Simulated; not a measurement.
**Knight shifts in SnPt**

Aim: the contact shift that conduction electrons give to the nuclei of SnPt, and how far it is converged.

Main program and level: unnamed code; DFT, PBE, plane-wave PAW, default files (PAW set soft_2), collinear spin, scalar-relativistic.

**1. The starting structure**

It takes space group P6_3/mmc (No. 194, hexagonal). Conventional cell: a = 4.101 Å, b = 4.101 Å, c = 5.441 Å, α = 90.00°, β = 90.00°, γ = 120.00°. Nearest to Pt lie 2 Pt at 2.72 Å and 6 Sn at 2.73 Å. Nearest to Sn lie 6 Pt at 2.73 Å. Farther neighbours are not listed.

Structure file:

```cif
data_structure
_symmetry_space_group_name_H-M 'P 1'
_symmetry_Int_Tables_number 1
_cell_length_a 4.1014
_cell_length_b 4.1014
_cell_length_c 5.4405
_cell_angle_alpha 90.000
_cell_angle_beta 90.000
_cell_angle_gamma 120.000
_cell_volume 79.26
loop_
_atom_site_label
_atom_site_type_symbol
_atom_site_fract_x
_atom_site_fract_y
_atom_site_fract_z
_atom_site_occupancy
Pt1 Pt 0.00000 0.00000 0.50000 1
Pt2 Pt 0.00000 0.00000 0.00000 1
Sn3 Sn 0.66667 0.33333 0.75000 1
Sn4 Sn 0.33333 0.66667 0.25000 1
```

The cell is an entry of the Crystallography Open Database; it need not be the form that is stable at ambient conditions.

**2. Applying a field to the spins**

A field acting on the spins alone polarises the electrons at the Fermi level, and through exchange the cores. The spin density that this leaves at a nucleus gives the contact field (2μ₀/3) μB ρ_s, and its ratio to B is the isotropic contact shift K; the spin-dipolar anisotropy is not included. The field, 400 T, is far above laboratory fields so that the moment stands clear of numerical noise; it splits the spins by 46 meV, against a smearing of 100 meV. The net moment comes from states near the Fermi level, so the mesh must be dense.

input.yaml reads:

```yaml
crystal:
  lattice:
    - [4.1014, 0.0, 0.0]
    - [-2.0507, 3.5519165911, 0.0]
    - [0.0, 0.0, 5.4405]
  atoms:
    - { symbol: Pt, position: [0.0, 0.0, 0.5] }
    - { symbol: Pt, position: [0.0, 0.0, 0.0] }
    - { symbol: Sn, position: [0.6666666667, 0.3333333333, 0.75] }
    - { symbol: Sn, position: [0.3333333333, 0.6666666667, 0.25] }
kpoints:
  mp_grid: { grid: [12, 12, 8] }
scf:
  lower_state_search: "off"
  occupations: { method: fermi_dirac, width: 0.1 }
  convergence: { dr2_threshold: 1.0e-10 }
hamiltonian:
  xc: pbe
output:
  efg: { contact_densities: true }
  forces: false
  dos: { de: 0.02 }
  write_density: true
  write_potential: true
  elf: true
  volumetric_format: npy
magnetization:
  spin_polarized: true
  magnetic_field: 400
```

Run with:

```sh
dft run input.yaml --threads 4 --pin off --max-ram 8192MiB --backend cpu --events-out ev --progress --plain --runs-dir out
```

Numbers of over 12 decimals in the logs are rounded to 6 here.

What it wrote:

```text
[a pick of lines, long numbers rounded; other set-up, energy and force rows are left out]
Functional definition: PBE
Basis set: ecut = 420 eV, 1555 PW (Γ)
Symmetry: 24 space group operations
k-points: 95 of 1152
SCF iter   1: F=—  HF=-37098.267486 eV  |F-HF|=—  |Δ(HF+E_count)|=         —  Δρ=4.46e-2 (↑4.42e-2 ↓4.46e-2)  dr2=7.71e0  dr2_m=7.75e-5  M=0.033 μB ∫|m|=0.033 μB  β_m=1.00  ethr=3.10e-3  ⟨swp⟩=6.8  Hψ=29538  notcnv=0  defer=11
preconditioner: auto → Kerker (q_TF=auto, 2.633 Å⁻¹)  [metal: Δε(μ)=0.014 eV  Ē_g=15.893 eV  σ=0.100 eV  W_gap=0.03  n_scr=22 (ndim 8)  ℏωp=28.9 eV  f_vac=0.000  D(μ)=1.43/eV (n_scr^D=8)]
SCF iter   2: F=—  HF=-37097.041386 eV  |F-HF|=—  |Δ(HF+E_count)|=    1.23e0  Δρ=2.44e-2 (↑2.44e-2 ↓2.44e-2)  dr2=2.06e0  dr2_m=1.18e-6  M=0.036 μB ∫|m|=0.036 μB  β_m=1.00  ethr=3.10e-3  ⟨swp⟩=2.0  Hψ=11561  notcnv=0  defer=171
SCF iter   3: F=—  HF=-37094.966132 eV  |F-HF|=—  |Δ(HF+E_count)|=    2.08e0  Δρ=2.12e-2 (↑2.12e-2 ↓2.05e-2)  dr2=5.64e-2  dr2_m=2.85e-1  M=2.246 μB ∫|m|=2.246 μB  ethr=3.10e-3  ⟨swp⟩=2.0  Hψ=10522  notcnv=0  defer=171
SCF iter   4: F=—  HF=-37096.436934 eV  |F-HF|=—  |Δ(HF+E_count)|=         —  Δρ=1.94e-2 (↑1.85e-2 ↓1.94e-2)  dr2=6.58e-2  dr2_m=2.27e-1  M=0.313 μB ∫|m|=0.330 μB  β_m=0.30  ethr=8.81e-5  ⟨swp⟩=2.4  Hψ=12794  notcnv=0  defer=132
SCF iter   5: F=—  HF=-37096.530617 eV  |F-HF|=—  |Δ(HF+E_count)|=   9.37e-2  Δρ=1.42e-2 (↑1.37e-2 ↓1.42e-2)  dr2=4.05e-2  dr2_m=1.21e-1  M=0.243 μB ∫|m|=0.257 μB  β_m=0.30  ethr=8.81e-5  ⟨swp⟩=1.0  Hψ=7259  notcnv=0  defer=132
SCF iter   6: F=—  HF=-37096.587891 eV  |F-HF|=—  |Δ(HF+E_count)|=   5.73e-2  Δρ=9.52e-3 (↑9.52e-3 ↓9.39e-3)  dr2=2.06e-3  dr2_m=6.44e-2  M=0.190 μB ∫|m|=0.202 μB  β_m=0.30  ethr=6.32e-5  ⟨swp⟩=2.3  Hψ=9965  notcnv=0  defer=132
SCF iter   7: F=—  HF=-37096.612790 eV  |F-HF|=—  |Δ(HF+E_count)|=   2.49e-2  Δρ=6.99e-3 (↑6.99e-3 ↓6.88e-3)  dr2=1.34e-3  dr2_m=3.46e-2  M=0.152 μB ∫|m|=0.160 μB  β_m=0.30  ethr=3.22e-6  ⟨swp⟩=1.9  Hψ=10051  notcnv=0  defer=132
SCF iter   8: F=—  HF=-37096.627059 eV  |F-HF|=—  |Δ(HF+E_count)|=   1.43e-2  Δρ=5.10e-3 (↑5.04e-3 ↓5.10e-3)  dr2=1.42e-4  dr2_m=1.86e-2  M=0.123 μB ∫|m|=0.129 μB  β_m=0.30  ethr=2.09e-6  ⟨swp⟩=2.0  Hψ=13201  notcnv=0  defer=132
SCF iter   9: F=—  HF=-37096.643818 eV  |F-HF|=—  |Δ(HF+E_count)|=         —  Δρ=3.69e-4 (↑3.69e-4 ↓3.40e-4)  dr2=7.93e-5  dr2_m=6.13e-5  M=0.033 μB ∫|m|=0.033 μB  β_m=0.30  ethr=2.21e-7  ⟨swp⟩=7.6  Hψ=25448  notcnv=0  defer=36
SCF iter  10: F=—  HF=-37096.643889 eV  |F-HF|=—  |Δ(HF+E_count)|=   7.15e-5  Δρ=2.77e-4 (↑2.77e-4 ↓2.44e-4)  dr2=5.39e-5  dr2_m=3.31e-5  M=0.034 μB ∫|m|=0.034 μB  β_m=0.65  ethr=1.24e-7  ⟨swp⟩=2.3  Hψ=13432  notcnv=0  defer=36
SCF iter  11: F=—  HF=-37096.644001 eV  |F-HF|=—  |Δ(HF+E_count)|=   1.12e-4  Δρ=5.65e-5 (↑5.65e-5 ↓5.10e-5)  dr2=1.32e-5  dr2_m=2.95e-7  M=0.037 μB ∫|m|=0.037 μB  β_m=0.81  ethr=8.43e-8  ⟨swp⟩=2.0  Hψ=13014  notcnv=0  defer=36
SCF iter  12: F=—  HF=-37096.644006 eV  |F-HF|=—  |Δ(HF+E_count)|=   5.37e-6  Δρ=2.46e-5 (↑2.46e-5 ↓2.44e-5)  dr2=3.35e-6  dr2_m=4.79e-9  M=0.038 μB ∫|m|=0.038 μB  β_m=0.91  ethr=2.06e-8  ⟨swp⟩=2.0  Hψ=9003  notcnv=0  defer=36
SCF iter  13: F=—  HF=-37096.644010 eV  |F-HF|=—  |Δ(HF+E_count)|=   4.32e-6  Δρ=6.19e-6 (↑5.05e-6 ↓6.19e-6)  dr2=1.34e-7  dr2_m=3.12e-9  M=0.038 μB ∫|m|=0.038 μB  β_m=0.91  ethr=5.23e-9  ⟨swp⟩=2.1  Hψ=10036  notcnv=0  defer=36
SCF iter  14: F=—  HF=-37096.644010 eV  |F-HF|=—  |Δ(HF+E_count)|=   1.88e-8  Δρ=1.97e-6 (↑1.97e-6 ↓1.75e-6)  dr2=5.13e-9  dr2_m=1.14e-9  M=0.038 μB ∫|m|=0.038 μB  β_m=0.92  ethr=2.09e-10  ⟨swp⟩=2.0  Hψ=9877  notcnv=0  defer=36
SCF iter  15: F=—  HF=-37096.644010 eV  |F-HF|=—  |Δ(HF+E_count)|=   1.77e-9  Δρ=4.08e-7 (↑4.08e-7 ↓2.89e-7)  dr2=3.29e-10  dr2_m=4.08e-11  M=0.038 μB ∫|m|=0.038 μB  β_m=0.96  ethr=8.01e-12  ⟨swp⟩=2.0  Hψ=12923  notcnv=0  defer=36
SCF iter  16: F=-37096.644010 eV  HF=-37096.644010 eV  |F-HF|=7.28e-12  |Δ(HF+E_count)|=  1.24e-10  Δρ=8.27e-8 (↑8.27e-8 ↓7.17e-8)  dr2=1.55e-11  dr2_m=1.25e-12  M=0.038 μB ∫|m|=0.038 μB  β_m=0.98  ethr=1.00e-12  ⟨swp⟩=6.1  Hψ=20380  notcnv=0
SCF iter  17: F=-37096.644010 eV  HF=-37096.644010 eV  |F-HF|=2.18e-11  |Δ(HF+E_count)|=  1.46e-11  Δρ=1.85e-8 (↑1.85e-8 ↓1.48e-8)  dr2=1.17e-12  dr2_m=1.16e-14  M=0.038 μB ∫|m|=0.038 μB  ethr=1.00e-12  ⟨swp⟩=1.0  Hψ=15391  notcnv=0
SCF converged after 17 iterations
Magnetization: 0.0379 μB (32.0189 up, 31.9811 down)
Absolute magnetization: 0.0379 μB (∫|ρ↑−ρ↓|, with the PAW one-centre terms)
Per-site moments (μB) at R_I (Å): [(0.00791896, 1.122103125), (0.00791896, 1.122103125), (0.003654, 1.126442), (0.003654, 1.126442)]
Free energy (F): -37096.644010 eV
Fermi energy:    16.512866 eV
--- PAW observables at the nuclei: V_zz in 10²¹ V/m², potentials from the cell's mean, atoms counted from 1 ---
  atom   1  Pt V_zz =   -16.802334   η = 0.0000   by run symmetry: allowed
            electrostatic potential = -16120.799721 V   contact ρ = 12084561.171451 e/Å³   contact ρ_s (e/Å³): all electrons +0.255826, valence +0.281626
  atom   2  Pt V_zz =   -16.802334   η = 0.0000   by run symmetry: allowed
            electrostatic potential = -16120.799721 V   contact ρ = 12084561.171451 e/Å³   contact ρ_s (e/Å³): all electrons +0.255826, valence +0.281626
  atom   3  Sn V_zz =    +6.151470   η = 0.0000   by run symmetry: allowed
            electrostatic potential = -8181.439341 V   contact ρ = 1236349.282578 e/Å³   contact ρ_s (e/Å³): all electrons +0.227037, valence +0.224543
  atom   4  Sn V_zz =    +6.151470   η = 0.0000   by run symmetry: allowed
            electrostatic potential = -8181.439341 V   contact ρ = 1236349.282578 e/Å³   contact ρ_s (e/Å³): all electrons +0.227037, valence +0.224543
--- Band table (eV; the first three rows and the last of 190) ---
  k-point 0 ↑: bands = ["-82.2122", "-82.1972", "-36.7038", "-36.4374", "-36.4374", "-36.4071", "-36.4071", "-36.3912", "-5.1284", "-5.1284", "-5.0758", "-5.0758", "-5.0698", "-5.0567", "-5.0567", "-5.0523", "-5.0299", "-5.0299", "5.0297", "10.0294", "10.2469", "10.7343", "11.0656", "11.0656", "12.2517", "12.2517", "13.1946", "13.1946", "14.5080", "14.5080", "17.7212", "18.2737", "18.2737", "20.3042", "21.3147", "21.8257", "21.8257", "22.4119", "23.1875"]
  k-point 1 ↑: bands = ["-82.2116", "-82.1977", "-36.6921", "-36.4363", "-36.4363", "-36.4082", "-36.4082", "-36.4033", "-5.1255", "-5.1255", "-5.0764", "-5.0764", "-5.0690", "-5.0566", "-5.0566", "-5.0528", "-5.0324", "-5.0324", "5.1223", "9.0727", "10.8500", "11.1341", "11.1341", "11.2012", "12.3045", "12.3045", "13.1062", "13.1062", "14.3264", "14.3264", "17.4342", "18.5200", "18.5200", "20.5571", "20.7529", "21.7669", "21.7669", "22.7093", "23.2254"]
  k-point 2 ↑: bands = ["-82.2100", "-82.1994", "-36.6587", "-36.4376", "-36.4330", "-36.4330", "-36.4115", "-36.4115", "-5.1175", "-5.1175", "-5.0787", "-5.0787", "-5.0667", "-5.0561", "-5.0561", "-5.0543", "-5.0389", "-5.0389", "5.3970", "8.0863", "11.1833", "11.3348", "11.3348", "12.0821", "12.4603", "12.4603", "12.8535", "12.8535", "13.9120", "13.9120", "16.9441", "19.1245", "19.1245", "19.7126", "21.1310", "21.5697", "21.5697", "23.0685", "23.3341"]
  k-point 94 ↓: bands = ["-82.1544", "-82.1544", "-36.4973", "-36.4973", "-36.3733", "-36.3733", "-36.3727", "-36.3727", "-5.0512", "-5.0512", "-5.0376", "-5.0376", "-5.0063", "-5.0063", "-5.0038", "-5.0038", "-4.9786", "-4.9786", "8.4212", "8.4212", "11.2482", "11.2482", "11.4602", "11.4602", "12.4294", "12.4294", "13.1110", "13.1110", "13.2279", "13.2279", "15.0764", "15.0764", "15.4367", "15.4367", "22.9076", "22.9076", "24.0328", "24.0328", "24.5967"]
```

It took 13 s on 4 threads of Arm Neoverse V2, shared host; peak memory 0.75 GiB.

The moment is 0.0379 μB a cell, a spin susceptibility of 13.2 × 10⁻⁶ emu per mole of atoms. With 7.769 T for 1 e/Å³:

```
site  nucleus  contact shift (ppm)  from valence states  rest (mostly cores)
  Pt    195Pt                 4970                 5470                 -501
  Sn    119Sn                 4410                 4360                   48
```

The split depends on the files: semicore shells that they treat as valence count in the first part.

**3. Is the response linear?**

The shift is a ratio that holds only while the moment grows in step with the field, so the field is doubled.

input.yaml: that of step 2 with these lines changed.

```diff
@@ -21,9 +21,4 @@
   forces: false
-  dos: { de: 0.02 }
-  write_density: true
-  write_potential: true
-  elf: true
-  volumetric_format: npy
 magnetization:
   spin_polarized: true
-  magnetic_field: 400
+  magnetic_field: 800
```

What it wrote:

```text
[a pick of lines, long numbers rounded; other set-up, energy and force rows are left out]
[...]
Basis set: ecut = 420 eV, 1555 PW (Γ)
[... 1 set-up line as in the run before ...]
k-points: 95 of 1152
[...]
SCF converged after 17 iterations
Magnetization: 0.0757 μB (32.0379 up, 31.9621 down)
Absolute magnetization: 0.0757 μB (∫|ρ↑−ρ↓|, with the PAW one-centre terms)
Per-site moments (μB) at R_I (Å): [(0.015835, 1.122103125), (0.015835, 1.122103125), (0.00731086, 1.126442), (0.00731086, 1.126442)]
Free energy (F): -37096.645325 eV
Fermi energy:    16.512892 eV
[...]
atom   1  Pt V_zz =   -16.817178   η = 0.0000   by run symmetry: allowed
[...]
atom   2  Pt V_zz =   -16.817178   η = 0.0000   by run symmetry: allowed
[...]
atom   3  Sn V_zz =    +6.151744   η = 0.0000   by run symmetry: allowed
[...]
atom   4  Sn V_zz =    +6.151744   η = 0.0000   by run symmetry: allowed
[...]
```

The job ended after 12 s (4 threads; peak memory 0.71 GiB).

The moment goes from 0.0379 to 0.0757 μB, a factor of 2.00, and the shift of Pt from 4970 to 4950 ppm. The response is linear on all sites, to 3 % of the larger of shift and valence part or 3 ppm; the largest move is -17 ppm, on Pt.

**4. Other settings**

Each row names what differs in the settings from the first run, the PAW files staying the same unless named (PBE, default files (PAW set soft_2), mesh 12×12×8, fermi dirac smearing of 0.1 eV, cutoff 420 eV, 400 T). Shifts in ppm; times on 4 threads of Arm Neoverse V2, shared host.

```
               run  time  χ_s (10⁻⁶ emu/mol)    Pt    Sn
         first run  13 s                13.2  4970  4410
fermi dirac 0.2 eV  12 s                13.6  4890  4900
    volume × 1.040  13 s                14.5  5830  5140
```

**5. Results**

| Property | Result |
| --- | --- |
| 195Pt contact shift | 4970 ppm |
| 119Sn contact shift | 4410 ppm |
| spin susceptibility | 13.2 × 10⁻⁶ emu per mole of atoms |

**Reading.** The spin part of the Knight shift is 4970 ppm on Pt and 4410 ppm on Sn in the first run. For its size, with shifts under 60 ppm counted as 60, Sn moves most with the settings. Widening the smearing to 0.2 eV changes the shift of Sn by +11 %. No row of the table has a finer mesh on this cell, so the value may still hold a sampling error. Over the rows of this table on the first cell the shift spans 4890 to 4970 ppm on Pt and 4410 to 4900 ppm on Sn. 2 further runs of this session (failed, refused or on trial settings) are not shown. The orbital shift is left out; on d- and f-block metals such as Pt it can be large. Spin-orbit coupling is missing.

[Logs are printed without paths, hosts, clocks, repeated set-up lines and the standing remarks that a program may print on its own settings, such as how far it seeks lower states.]

[Hosts, paths, dates, database ids (printed as entryN), source tags and the programs' standing remarks are cut or masked in the printed files.]
